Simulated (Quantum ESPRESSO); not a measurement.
# TlCl: valence-band photoemission, part 2 of 2

Wanted: projected DOS of TlCl, weighted into photoemission and X-ray emission spectra, at several levels of theory.

Quantum ESPRESSO 7.5; DFT, PBE, plane waves, ultrasoft GBRV pseudopotentials, scalar-relativistic (the session's first sound run).

So far. Step 6 (With spin–orbit coupling: self-consistent run): The run ends at a pressure of 1.10 GPa. Step 10 (With PBEsol: self-consistent run): At this level the gap is 1.94 eV on the k-mesh of the self-consistent run, which can miss the band edges.

The database entry behind the starting cell differs from later determinations by our own check (0.1 to 0.3 % short, probably kX units), so it need not match the best structure at ambient conditions.

**12. Projected DOS and spectra**

Contents of projwfc.in:

```
&projwfc
  prefix = 'pes'
  outdir = './tmp'
  filpdos = 'pes'
  ngauss = 0
  degauss = 0.00735
  DeltaE = 0.05
  Emin = -21.23
  Emax = 18.77
/
```

On the command line:

```bash
$ OMP_NUM_THREADS=1 mpirun -n 4 projwfc.x -nk 4 -in projwfc.in > projwfc.out
```

It took 1.2 s on 4 MPI ranks of Arm Neoverse V1, shared host; 4.6 s of CPU time.

Numbers from this step:

```
gap from the DOS mesh                          : 1.941 eV
share of occupied states in no projected shell : 0.0014 of the occupied states in the window
```

Maxima picked by a test of local sharpness, so broad peaks and shoulders can be missing; peaks within 0.45 eV of a curve's cut are left out. Valence peaks, by row:

```csv
photon energy (eV),binding energy (eV),height (% of the maximum within 13 eV),main shell,its share (%)
21.2,4.862,14.19,Cl 3p,77.18
21.2,1.412,100,Cl 3p,98.21
60,9.712,100,Tl 5d,99.95
400,13.46,20.9,Cl 3s,95.95
400,9.712,100,Tl 5d,99.33
400,4.912,6.336,Cl 3p,52.95
400,1.412,31.14,Cl 3p,96.53
1487,13.46,6.823,Cl 3s,88.51
1487,9.712,100,Tl 5d,99.83
1487,1.412,4.23,Cl 3p,83.62
5950,13.46,6.205,Cl 3s,85.56
5950,9.712,100,Tl 5d,99.85
```

Spectra as before, but with a recipe of its own (widths, and in some runs the light), which changes peak heights and what is resolved: Gaussian 0.6 eV, Lorentzian 0.1 eV plus 0.03 times the binding energy, unpolarised light, analyser at 54.7°, Fermi edge at 300 K; some photon energies differ too.

Side by side:

| quantity | this run | base run | difference |
| --- | --- | --- | --- |
| gap from the DOS mesh (eV) | 1.941 | 2.083 | -0.142 |

One result that differs is the gap from the DOS mesh, 1.94 eV against 2.08 eV.

**13. With PBEsol: bands**

Contents of bands.in:

```
&control
  calculation = 'bands'
  prefix = 'pes'
  outdir = './tmp'
  pseudo_dir = './pp'
  verbosity = 'high'
/
&system
  ibrav = 0
  nat = 2
  ntyp = 2
  ecutwfc = 40.0
  ecutrho = 200.0
  occupations = 'smearing'
  nbnd = 18
  smearing = 'fd'
  degauss = 0.00147
/
&electrons
  conv_thr = 1.2e-08
  mixing_beta = 0.5
  electron_maxstep = 120
  diago_full_acc = .true.
/
ATOMIC_SPECIES
Tl 204.3800 tl_pbesol_v1.2.uspp.F.UPF
Cl 35.4500 cl_pbesol_v1.4.uspp.F.UPF
CELL_PARAMETERS angstrom
 3.834000000 0.000000000 0.000000000
 0.000000000 3.834000000 0.000000000
 0.000000000 0.000000000 3.834000000
ATOMIC_POSITIONS crystal
Tl 0.000000000 0.000000000 0.000000000
Cl 0.500000000 0.500000000 0.500000000
K_POINTS crystal
92
 0.00000000 0.00000000 0.00000000 1
 0.00000000 0.03333333 0.00000000 1
 0.00000000 0.06666667 0.00000000 1
 0.00000000 0.10000000 0.00000000 1
 0.00000000 0.13333333 0.00000000 1
 0.00000000 0.16666667 0.00000000 1
 ! [... 84 more points ...]
 0.50000000 0.50000000 0.03333333 1
 0.50000000 0.50000000 0.00000000 1
```

On the command line:

```bash
$ OMP_NUM_THREADS=1 mpirun -n 4 pw.x -nk 4 -in bands.in > bands.out
```

Elapsed: 13 s, on 4 MPI ranks; 52 s of CPU time.

Numbers from this step:

- gap on the path: 1.941 eV
- least direct gap on the path: 1.941 eV
- valence top on path: 2.00e-4 eV

Electronic bands along the path, in eV, zero at the valence-band maximum; v1 is the highest filled band, c1 the lowest empty one:

```
          point     v4     v3     v2     v1    c1    c2    c3
              Γ  -4.63  -1.54  -1.54  -1.54  7.64  7.64  7.75
0.47 of the way  -5.05  -1.34  -1.34  -1.10  4.57  7.17  7.17
              X  -5.51  -1.09  -1.09   0.00  1.94  6.46  6.46
0.53 of the way  -4.86  -2.34  -1.16  -1.07  3.52  5.29  7.28
              M  -3.42  -3.04  -3.04  -1.05  4.81  4.81  8.24
0.47 of the way  -4.93  -2.40  -1.17  -0.52  3.88  5.43  7.21
              Γ  -4.63  -1.54  -1.54  -1.54  7.64  7.64  7.75
0.47 of the way  -4.75  -1.96  -1.96  -0.52  4.96  4.96  5.21
              R  -2.20  -2.03  -2.03  -2.03  2.41  2.41  2.41
0.53 of the way  -4.51  -2.19  -1.56  -1.19  3.61  4.11  6.47
              X  -5.51  -1.09  -1.09   0.00  1.94  6.46  6.46
      jump to R  -2.20  -2.03  -2.03  -2.03  2.41  2.41  2.41
0.47 of the way  -2.88  -2.55  -2.55  -1.63  3.45  3.45  4.46
              M  -3.42  -3.04  -3.04  -1.05  4.81  4.81  8.24
```

Side by side:

```csv
quantity,this run,base run,difference
gap on the path (eV),1.9406,2.0831,-0.142
least direct gap on the path (eV),1.9406,2.0831,-0.142
```

The two runs differ clearly in the gap on the path: 1.94 eV against 2.08 eV.

At this level the gap is 1.94 eV on the path.

**14. A coarser DOS mesh: self-consistent run**

This step: DFT, PBE, plane waves, ultrasoft GBRV pseudopotentials, scalar-relativistic (Quantum ESPRESSO 7.5).

A coarser mesh is cheaper; this run shows what it does to the DOS.

Contents of scf.in:

```
&control
  calculation = 'scf'
  prefix = 'pes'
  outdir = './tmp'
  pseudo_dir = './pp'
  tprnfor = .true.
  tstress = .true.
/
&system
  ibrav = 0
  nat = 2
  ntyp = 2
  ecutwfc = 40.0
  ecutrho = 200.0
  occupations = 'smearing'
  nbnd = 18
  smearing = 'fd'
  degauss = 0.00147
/
&electrons
  conv_thr = 1.2e-08
  mixing_beta = 0.5
  electron_maxstep = 120
/
ATOMIC_SPECIES
Tl 204.3800 tl_pbe_v1.2.uspp.F.UPF
Cl 35.4500 cl_pbe_v1.4.uspp.F.UPF
CELL_PARAMETERS angstrom
 3.834000000 0.000000000 0.000000000
 0.000000000 3.834000000 0.000000000
 0.000000000 0.000000000 3.834000000
ATOMIC_POSITIONS crystal
Tl 0.000000000 0.000000000 0.000000000
Cl 0.500000000 0.500000000 0.500000000
K_POINTS automatic
8 8 8 0 0 0
```

On the command line:

```bash
$ OMP_NUM_THREADS=1 mpirun -n 4 pw.x -nk 4 -in scf.in > scf.out
```

The job ended after 4.9 s (4 MPI ranks; 19 s of CPU time).

Numbers from this step:

* free energy: -2427.2369 eV
* Fermi energy: 7.018 eV
* pressure: 0.493 GPa
* gap on the k-mesh: 2.083 eV

The run ends at a pressure of 0.49 GPa.

**15. A coarser DOS mesh: levels for the DOS**

Contents of nscf.in:

```
&control
  calculation = 'nscf'
  prefix = 'pes'
  outdir = './tmp'
  pseudo_dir = './pp'
  verbosity = 'high'
/
&system
  ibrav = 0
  nat = 2
  ntyp = 2
  ecutwfc = 40.0
  ecutrho = 200.0
  occupations = 'smearing'
  nbnd = 18
  smearing = 'fd'
  degauss = 0.00147
/
&electrons
  conv_thr = 1.2e-08
  mixing_beta = 0.5
  electron_maxstep = 120
  diago_full_acc = .true.
/
ATOMIC_SPECIES
Tl 204.3800 tl_pbe_v1.2.uspp.F.UPF
Cl 35.4500 cl_pbe_v1.4.uspp.F.UPF
CELL_PARAMETERS angstrom
 3.834000000 0.000000000 0.000000000
 0.000000000 3.834000000 0.000000000
 0.000000000 0.000000000 3.834000000
ATOMIC_POSITIONS crystal
Tl 0.000000000 0.000000000 0.000000000
Cl 0.500000000 0.500000000 0.500000000
K_POINTS automatic
6 6 6 0 0 0
```

On the command line:

```bash
$ OMP_NUM_THREADS=1 mpirun -n 4 pw.x -nk 4 -in nscf.in > nscf.out
```

Elapsed: 3.6 s, on 4 MPI ranks; 14 s of CPU time.

Numbers from this step:

| Item | Value |
| --- | --- |
| Fermi energy | 6.832 eV |

**16. Projected DOS and spectra**

projwfc.in, as its differences from that of step 12:

```diff
@@ -7,4 +7,4 @@
   DeltaE = 0.05
-  Emin = -21.23
-  Emax = 18.77
+  Emin = -21.17
+  Emax = 18.83
 /
```

On the command line:

```bash
$ OMP_NUM_THREADS=1 mpirun -n 4 projwfc.x -nk 4 -in projwfc.in > projwfc.out
```

Run time: 1.1 s. Hardware: 4 MPI ranks; 4 s of CPU time.

This step gave:

| Item | Value |
| --- | --- |
| gap from the DOS mesh | 2.083 eV |

The DOS has structure finer than the step of the table below, so its rows give means over 1 eV, whole bins alone (the curve runs from -14.1 to 13.0 eV). Peaks (eV: height): total -13.5: 6.41, -9.8: 40.5; Tl 5d -9.8: 40.4; Cl 3p -2.0: 2.94, -1.4: 3.9, -1.1: 3.46, -0.5: 2.31; Tl 6s -4.9: 1.77, -4.5: 1.01, -1.7: 0.815, -0.5: 0.822; Tl 6p 3.9: 2.32, 5.9: 1.94, 6.5: 2.01, 7.0: 1.61.

DOS against E, zero at the valence-band maximum; means over each step; values in states/eV/cell:

| E (eV) | total | Tl 5d | Cl 3p | Tl 6s | Tl 6p | Cl 3s |
| --- | --- | --- | --- | --- | --- | --- |
| -13 | 1.10 | 0.0137 | 3.4e-4 | 0.00154 | 0.0742 | 1.02 |
| -12 | 0 | 0 | 0 | 0 | 0 | 0 |
| -11 | 0 | 0 | 0 | 0 | 0 | 0 |
| -10 | 9.90 | 9.85 | 0.0189 | 0.00414 | 0.00658 | 0.0200 |
| -9 | 0.0984 | 0.0982 | 5.6e-5 | 1.8e-5 | 6.3e-5 | 1.4e-4 |
| -8 | 0 | 0 | 0 | 0 | 0 | 0 |
| -7 | 0 | 0 | 0 | 0 | 0 | 0 |
| -6 | 0.00838 | 1.0e-4 | 0.00277 | 0.00549 | 4.1e-6 | 0 |
| -5 | 1.17 | 0.00526 | 0.279 | 0.751 | 0.102 | 0.0329 |
| -4 | 0.601 | 0.00205 | 0.156 | 0.344 | 0.0937 | 0.00439 |
| -3 | 0.741 | 0.00195 | 0.438 | 0.159 | 0.139 | 0.00227 |
| -2 | 2.51 | 0.0102 | 2.03 | 0.190 | 0.260 | 0.0109 |
| -1 | 2.53 | 0.00594 | 2.18 | 0.274 | 0.0589 | 0.00479 |
| 0 | 0.437 | 4.0e-4 | 0.315 | 0.114 | 0.00504 | 0.00101 |
| 1 | 0 | 0 | 0 | 0 | 0 | 0 |
| 2 | 0.0374 | 0 | 0 | 0 | 0.0321 | 0.00448 |
| 3 | 0.657 | 5.4e-4 | 0.0659 | 0.0114 | 0.526 | 0.0341 |
| 4 | 1.61 | 0.00159 | 0.211 | 0.0373 | 1.24 | 0.0594 |
| 5 | 1.17 | 9.2e-4 | 0.136 | 0.0358 | 0.934 | 0.0115 |
| 6 | 1.10 | 0.00105 | 0.0815 | 0.0327 | 0.906 | 0.00836 |
| 7 | 1.14 | 3.6e-4 | 0.0492 | 0.0201 | 1.01 | 0.00142 |
| 8 | 0.427 | 0 | 0.00568 | 0 | 0.264 | 1.5e-5 |
| 9 | 0.900 | 0 | 0.00251 | 7.5e-4 | 0.0199 | 6.0e-4 |
| 10 | 0.958 | 0 | 0.00333 | 1.2e-4 | 0.0160 | 2.0e-4 |
| 11 | 1.27 | 6.3e-5 | 0.00594 | 1.9e-4 | 0.0135 | 6.9e-4 |
| 12 | 2.09 | 9.1e-5 | 0.00597 | 0.00388 | 0.0382 | 0.00173 |

**17. Other settings: self-consistent run**

Against step 2, at the same geometry, the density grid changes.

This step: DFT, PBE, plane waves, ultrasoft GBRV pseudopotentials, scalar-relativistic; changed: ecutrho = 160.0 (Quantum ESPRESSO 7.5).

Other settings are tried.

scf.in, as its differences from that of step 14:

```diff
@@ -13,3 +13,3 @@
   ecutwfc = 40.0
-  ecutrho = 200.0
+  ecutrho = 160.0
   occupations = 'smearing'
```

On the command line:

```bash
$ OMP_NUM_THREADS=1 mpirun -n 4 pw.x -nk 4 -in scf.in > scf.out
```

The job ended after 4.6 s (4 MPI ranks).

Residual by cycle:

cycle, log10 residual and a bar from the least value:
```
        1        0.1 ##############################
        2       -1.0 #########################
        3       -2.0 #####################
        4       -3.8 #############
        5       -4.6 ##########
        6       -5.0 ########
        7       -6.9
```

The run finished with changed settings (ecutrho = 160.0); it serves as a test.

**18. Other settings: levels for the DOS**

nscf.in, as its differences from that of step 15:

```diff
@@ -12,3 +12,3 @@
   ecutwfc = 40.0
-  ecutrho = 200.0
+  ecutrho = 160.0
   occupations = 'smearing'
@@ -35,2 +35,2 @@
 K_POINTS automatic
-6 6 6 0 0 0
+12 12 12 0 0 0
```

On the command line:

```bash
$ OMP_NUM_THREADS=1 mpirun -n 4 pw.x -nk 4 -in nscf.in > nscf.out
```

The job ended after 12 s (4 MPI ranks; 46 s of CPU time).

The run finished with changed settings (ecutrho = 160.0); it serves as a test.

**19. Projected DOS and spectra**

projwfc.in, as its differences from that of step 16:

```diff
@@ -7,4 +7,4 @@
   DeltaE = 0.05
-  Emin = -21.17
-  Emax = 18.83
+  Emin = -21.09
+  Emax = 18.91
 /
```

On the command line:

```bash
$ OMP_NUM_THREADS=1 mpirun -n 4 projwfc.x -nk 4 -in projwfc.in > projwfc.out
```

Wall time 1.1 s (4 MPI ranks); 4.4 s of CPU time.

The run finished with changed settings (ecutrho = 160.0); it serves as a test.

Side by side:

| quantity | this run | sound run | difference |
| --- | --- | --- | --- |
| share of occupied states in no projected shell (of the occupied states in the window) | 0.0016 | 0.0014 | 2.0e-4 |

**20. Other settings: self-consistent run: ecutrho = 240.0**

This step: DFT, PBE, plane waves, ultrasoft GBRV pseudopotentials, scalar-relativistic; changed: ecutrho = 240.0 (Quantum ESPRESSO 7.5).

Some settings are changed to see whether the read-outs move.

scf.in, as its differences from that of step 17:

```diff
@@ -13,3 +13,3 @@
   ecutwfc = 40.0
-  ecutrho = 160.0
+  ecutrho = 240.0
   occupations = 'smearing'
```

On the command line:

```bash
$ OMP_NUM_THREADS=1 mpirun -n 4 pw.x -nk 4 -in scf.in > scf.out
```

Run time: 5.1 s. Hardware: 4 MPI ranks; 20 s of CPU time.

Numbers from this step:

- free energy: -2427.2377 eV
- Fermi energy: 7.018 eV
- pressure: 0.515 GPa
- gap on the k-mesh: 2.084 eV

Against step 2 (now other density grid), the free energy moves by -0.4 meV an atom, the gap on the k-mesh stays at 2.08 eV and the pressure goes from 0.493 GPa to 0.515 GPa. The total energy is settled to 1 meV an atom between these two settings.

**21. Other settings: levels for the DOS: ecutrho = 240.0**

nscf.in, as its differences from that of step 18:

```diff
@@ -12,3 +12,3 @@
   ecutwfc = 40.0
-  ecutrho = 160.0
+  ecutrho = 240.0
   occupations = 'smearing'
```

On the command line:

```bash
$ OMP_NUM_THREADS=1 mpirun -n 4 pw.x -nk 4 -in nscf.in > nscf.out
```

It took 12 s on 4 MPI ranks; 47 s of CPU time.

This step gave:

```
Fermi energy : 6.906 eV
```

**22. What came out**

* least gap on the mesh and the path: 2.08 eV
* strongest listed peak within 13 eV of the zero, at 1486.7 eV: 9.8 eV binding, mostly Tl 5d
* strongest listed peak within 13 eV of the zero, at 21.2 eV: 1.3 eV binding, mostly Cl 3p
* Tl 5d centre of the filled part: -9.75 eV (10.0 states an atom)
* PBE: gap 2.08 eV, highest Al Kα peak within 13 eV at 9.8 eV (Tl 5d)
* spin–orbit: gap 1.61 eV, highest Al Kα peak within 13 eV at 8.8 eV (Tl 5d)
* PBEsol: gap 1.94 eV, highest Al Kα peak within 13 eV at 9.7 eV (Tl 5d)
* coarse-dos: gap 2.08 eV on a coarse mesh, an upper bound, highest Al Kα peak within 13 eV at 9.8 eV (Tl 5d)

In words: TlCl is an insulator or semiconductor at the base level (gap 2.08 eV), and its valence spectrum changes with photon energy as the shells' cross sections do. At 1486.7 eV the valence spectrum has its highest listed peak within 13 eV at 9.8 eV (Tl 5d). The shell named is the one with most of the intensity, cross sections included, not always the one with most states there. With spin-orbit coupling on, the gap moves from 2.08 to 1.61 eV. With spin-orbit coupling on, the gap on the path moves from 2.08 to 1.61 eV. With PBEsol, the gap moves from 2.08 to 1.94 eV. With PBEsol, the gap on the path moves from 2.08 to 1.94 eV. At 21.2 eV the area is led by Cl 3p (95 %), at 9251.7 eV by Tl 5d (85 %), a shell that the model's window at 21.2 eV leaves out. These are Kohn–Sham levels; self-energy shifts and satellites are missing. Semilocal functionals underbind filled localised shells, so the Tl 5d peak should lie deeper in a measurement, and spin–orbit coupling splits d and f lines of heavy atoms. Each run has its own recipe for the spectra (widths, photon energies, in some runs the light), so peak heights and places can differ between runs for that reason too. Semilocal Kohn–Sham gaps are too small as a rule. Runs of this task that aren't shown: a run on the same cell and settings as one shown (Quantum ESPRESSO).

[Logs are printed without paths, hosts, clocks, repeated set-up lines and the standing remarks that a program may print on its own settings, such as how far it seeks lower states.]

[Hosts, paths, dates, database ids (printed as entryN), source tags and the programs' standing remarks are cut or masked in the printed files.]

[Maps of the electrostatic potential energy from the unnamed code leave out the sawtooth potential of an applied field or a dipole correction, so their vacuum need not be flat; work functions include it.]

[Peak lists hold at most the 14 tallest peaks of each spectrum; further lines can be left out.]
